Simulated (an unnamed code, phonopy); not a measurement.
## KBr: free energy at 0 K against volume, fitted and tested on a withheld row

System: KBr, 1 K and 1 Br in the cell, space group Fm-3m. From the study “How KBr (Fm-3m) expands on warming”.

Method: DFT RPBE, scalar-relativistic, plane waves, PAW (unnamed code). Settings shared by all rows: 6×6×6 k-mesh.

The table, with one value held back:

```csv
volume (Å³/atom),free energy at 0 K (meV/atom)
41.518,1.30
42.144,1.26
42.569,1.56
43.646,?
44.75,6.84
45.882,11.65
47.043,17.79
```

**Question.** What free energy at 0 K should the row at volume = 43.646 Å³/atom hold? Fit a suitable law to the other rows.

**Law.** Energy against volume follows the Birch–Murnaghan form, which is a polynomial in the Eulerian strain: third order, a cubic in t = (V/43.646)^(−2/3) − 1. In symbols, E = c0 + c1 t + c2 t² + c3 t³, with free energy at 0 K in meV/atom.

**Fit.** Least squares on 6 rows gives c0 = 3.4437, c1 = -159.401, c2 = 2809.44 and c3 = 836.232.

```csv
volume (Å³/atom),t,computed,fit,computed − fit
41.518,0.033884,1.30,1.301,-0.001
42.144,0.023621,1.26,1.257,0.003
42.569,0.016796,1.56,1.563,-0.003
44.75,-0.016515,6.84,6.839,0.001
45.882,-0.032759,11.65,11.651,-0.001
47.043,-0.048739,17.79,17.790,0.000
```

The slope vanishes at t = 0.02802, so the minimum lies at V = 43.646 × (1 + t)^(−3/2) = 41.87 Å³/atom. There B = V d²E/dV² = (4/9)(1 + t)² (d²E/dt²) / V = 10.4 GPa.

**Prediction.** At volume = 43.646 Å³/atom, t = 0, so the law predicts 3.444 meV/atom. The computed value is 3.44 meV/atom, within one unit of its last digit of the prediction. The row lies between fitted rows, so this is an interpolation. The miss is of the size of the rounding of the printed values.

Measured cost of this study's runs, whether or not they are used above (unnamed code, RPBE, KBr, 2 atoms, k-mesh 6×6×6), all on 4 threads of Arm Neoverse V2, shared host:

| run | cutoff | q-mesh | runs | wall time |
| --- | --- | --- | --- | --- |
| SCF | 420 eV | – | 1 | 0.86 s |
| cell relaxation | 420 eV | – | 3 | 0.83 to 1.9 s each |
| DFPT phonons and thermal expansion | 487.2 eV | 2×2×2 | 1 | 2 min |

[Logs are printed without paths, hosts, clocks, repeated set-up lines and the standing remarks that a program may print on its own settings, such as how far it seeks lower states.]

[Hosts, paths, dates, database ids (printed as entryN), source tags and the programs' standing remarks are cut or masked in the printed files.]

[A step with changed settings may run another functional than the one named; its input shows which.]
